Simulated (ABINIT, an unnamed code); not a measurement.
# PbI2 (P-3m1): G0W0 on several meshes in ABINIT, part 2 of 2

Wanted: mesh dependence and cost of G0W0 for PbI2 (P-3m1).

ABINIT 10.8.3; PBE and many-body steps on it, plane waves. Known limits of the many-body steps: not at the basis limit; no spin-orbit coupling; coarse k mesh.

So far. Step 4 (3×3×2): The gap on the mesh goes from 2.23 eV to 2.99 eV, a correction of +0.76 eV. Step 5 (Empty states on the mesh, 3×3×1 mesh, 129 bands): On this mesh the gap is 2.796 eV.

## (7) 3×3×1

This step: G0W0 on PBE, plane waves, norm-conserving pseudopotentials.

run.abi reads:

```
acell 3*1.0 Angstrom
rprim 
  4.554999999978 0.000000000005 0.000000000000
  -2.277499999993 3.944745714217 0.000000000000
  0.000000000000 0.000000000000 6.977000000000
ntypat 2
znucl 82 53
natom 3
typat 1 2 2
xred 
  0.000000000000 0.000000000000 0.000000000000
  0.333333333333 0.666666666667 0.265000000000
  0.666666666667 0.333333333333 0.735000000000
pp_dirpath "pseudos"
pseudos "Pb.upf, I.upf"
ecut 34
ngkpt 3 3 1
nshiftk 1
shiftk 0 0 0
kptopt 1
chksymbreak 0
istwfk *1
occopt 1
irdwfk 1
optdriver 4
nband 119
gwcalctyp 0
ecutsigx 34
symsigma 1
nkptgw 2
kptgw 
  0.3333333333 0.0000000000 0.0000000000
  0.0000000000 0.0000000000 0.0000000000
bdgw 
  35 38
  34 39
ecuteps 4.2
irdscr 1
ppmodel 1
indata_prefix "in"
outdata_prefix "out"
tmpdata_prefix "tmp"
```

On the command line:

```console
> OMP_NUM_THREADS=1 mpirun -n 4 abinit run.abi > log
```

Numbers of over 12 decimals in the logs are rounded to 6 here.

Log:

```text
.Version 10.8.3 of ABINIT. v10.8.2 released Aug 2026.

 Symmetries : space group P-3 m 1 (#164); Bravais hP (primitive hexag.)
[... echo of the input left out ...]
== DATASET  1 ==================================================================
-   mpi_nproc: 4, omp_nthreads: 1 (-1 if OMP is not activated)

--- !DatasetInfo
iteration_state: {dtset: 1, }
dimensions: {natom: 3, nkpt: 3, mband: 119, nsppol: 1, nspinor: 1, nspden: 1, mpw: 8051, }
cutoff_energies: {ecut:  34.0, pawecutdg:  -1.0, }
electrons: {nelect:   7.20000000E+01, charge:   0.00000000E+00, occopt:   1.00000000E+00, tsmear:   1.00000000E-02, }

 SIGMA: Calculation of the GW corrections

 Based on a program developped by R.W. Godby, V. Olevano, G. Onida, and L. Reining.
 Incorporated in ABINIT by V. Olevano, G.-M. Rignanese, and M. Torrent.
.Using double precision arithmetic ; gwpc =  8

[... cell and pseudopotentials left out ...]
--------------------------------------------------------------------------------

 ==== K-mesh for the wavefunctions ====
 Number of points in the irreducible wedge :     3
[... list of points left out ...]
 Together with 12 symmetry operations and time-reversal symmetry
 yields     9 points in the full Brillouin Zone.

 ==== Q-mesh for screening function ====
 Number of points in the irreducible wedge :     3
[... list of points left out ...]
 Together with 12 symmetry operations and time-reversal symmetry
 yields     9 points in the full Brillouin Zone.

 vcoul_init : cutoff-mode = AUXILIARY_FUNCTION
 q-points for optical limit:   1
     1)      0.000010    0.000020    0.000030
 setmesh: FFT mesh size selected  =    40x   40x   72
          total number of points  =       115200

 Number of electrons calculated from density =   72.0000; Expected =   72.0000
[...]
number of omega for Sigma on real axis              0
 max omega for Sigma on real axis  [eV]           0.00
 zcut for avoiding poles [eV]                     0.10

 EPSILON^-1 parameters (SCR file):
 dimension of the eps^-1 matrix on file            313
 dimension of the eps^-1 matrix used               313
 number of plane-waves for wavefunctions          8051
 number of bands                                   119
 number of q-points in IBZ                           3
 number of frequencies                               2
 number of real frequencies                          1
 number of imag frequencies                          1

 matrix elements of self-energy operator (all in [eV])

 Perturbative Calculation

--- !SelfEnergy_ee
iteration_state: {dtset: 1, }
kpoint     : [   0.333,    0.000,    0.000, ]
spin       : 1
KS_gap     :    3.211
QP_gap     :    4.051
Delta_QP_KS:    0.839
data: !SigmaeeData |
     Band     E0 <VxcDFT>   SigX SigC(E0)      Z dSigC/dE  Sig(E)    E-E0       E
       35   3.220 -13.613 -16.273   2.242   0.796  -0.256 -13.946  -0.333   2.886
       36   3.650 -13.591 -15.745   1.860   0.800  -0.249 -13.827  -0.236   3.414
       37   6.861 -10.516  -6.735  -3.044   0.819  -0.221  -9.913   0.603   7.465
[...]
--- !SelfEnergy_ee
iteration_state: {dtset: 1, }
kpoint     : [   0.000,    0.000,    0.000, ]
spin       : 1
KS_gap     :    3.191
QP_gap     :    4.030
Delta_QP_KS:    0.838
data: !SigmaeeData |
     Band     E0 <VxcDFT>   SigX SigC(E0)      Z dSigC/dE  Sig(E)    E-E0       E
[...]
38   7.345 -11.220  -7.368  -2.963   0.816  -0.225 -10.495   0.725   8.071
       39   7.345 -11.220  -7.368  -2.963   0.816  -0.225 -10.495   0.725   8.071

== END DATASET(S) ==============================================================
================================================================================

 -outvars: echo values of variables after computation  --------
           etotal      0.0000000000E+00
            nband         119
             nkpt           3
          spgroup         164
 [... the other variables as echoed above ...]

 Calculation completed.
```

Numbers from this step:

```
G0W0 gap on the points computed              : 3.568 eV
starting gap on the mesh                     : 2.796 eV
k of the valence top                         : 0.3333, 0, 0
k of the conduction bottom                   : 0, 0, 0
Z at the valence top                         : 0.8
Z at the conduction bottom                   : 0.82
least direct G0W0 gap on the computed points : 4.029 eV
```

Against G0W0 in ABINIT (3×3×2 mesh, 119 bands, screening to 114.3 eV, Godby-Needs plasmon pole), the gap moves by +0.578 eV.

## (8) Side by side

| run | mesh | bands | screening cutoff (eV) | DFT gap (eV) | gap on the mesh (eV) | direct (eV) | ε∞ used |
| --- | --- | --- | --- | --- | --- | --- | --- |
| 3×3×2 | 3×3×2 | 119 | 114.3 | 2.233 | 2.990 | 2.990 | 6.08 |
| 3×3×1 | 3×3×1 | 119 | 114.3 | 2.796 | 3.568 | 4.029 | 6.09 |

## (9) Outcome

```
3×3×2        : 2.990 eV
3×3×1        : 3.568 eV
known limits : not at the basis limit; no spin-orbit coupling; coarse k mesh
```

3×3×1: +0.578 eV against 3×3×2, +0.563 eV of it in the start. Bands and cutoff are finite, so the gap is not at the basis limit. The miss can reach some tenths of an eV and take either sign; the mesh is an error of its own. In the G0W0 runs levels were corrected at 2 k points alone, so a gap called «on the mesh» is the least over those, and an edge elsewhere would be missed. The 3×3×2 mesh is coarse for this cell, which bears on the long-range parts of exchange and screening. Where an edge is built on 6p states of lead, bismuth or thallium, scalar-relativistic gaps usually stand too wide, by a few tenths to over one eV. The many-body steps are scalar-relativistic: spin-orbit coupling is not in them.

[Paths, hosts, dates, memory and timing lines, banners, echoed tables and standing remarks are left out of the program output.]

[Logs are printed without paths, hosts, clocks, repeated set-up lines and the standing remarks that a program may print on its own settings, such as how far it seeks lower states.]

[Runs of the session that timed out or met a known fault of the program may be left out.]

[Hosts, paths, dates, database ids (printed as entryN), source tags and the programs' standing remarks are cut or masked in the printed files.]

[G0W0 gaps are taken among the corrected bands and points alone; a level outside them can change the order at an edge.]

[Where the unnamed code stands beside ABINIT at settings called matched, ABINIT's density can come from a denser mesh and the files from another edition; pairs whose starting gaps differed by over 0.03 eV were left out, so agreement reads better than it is.]
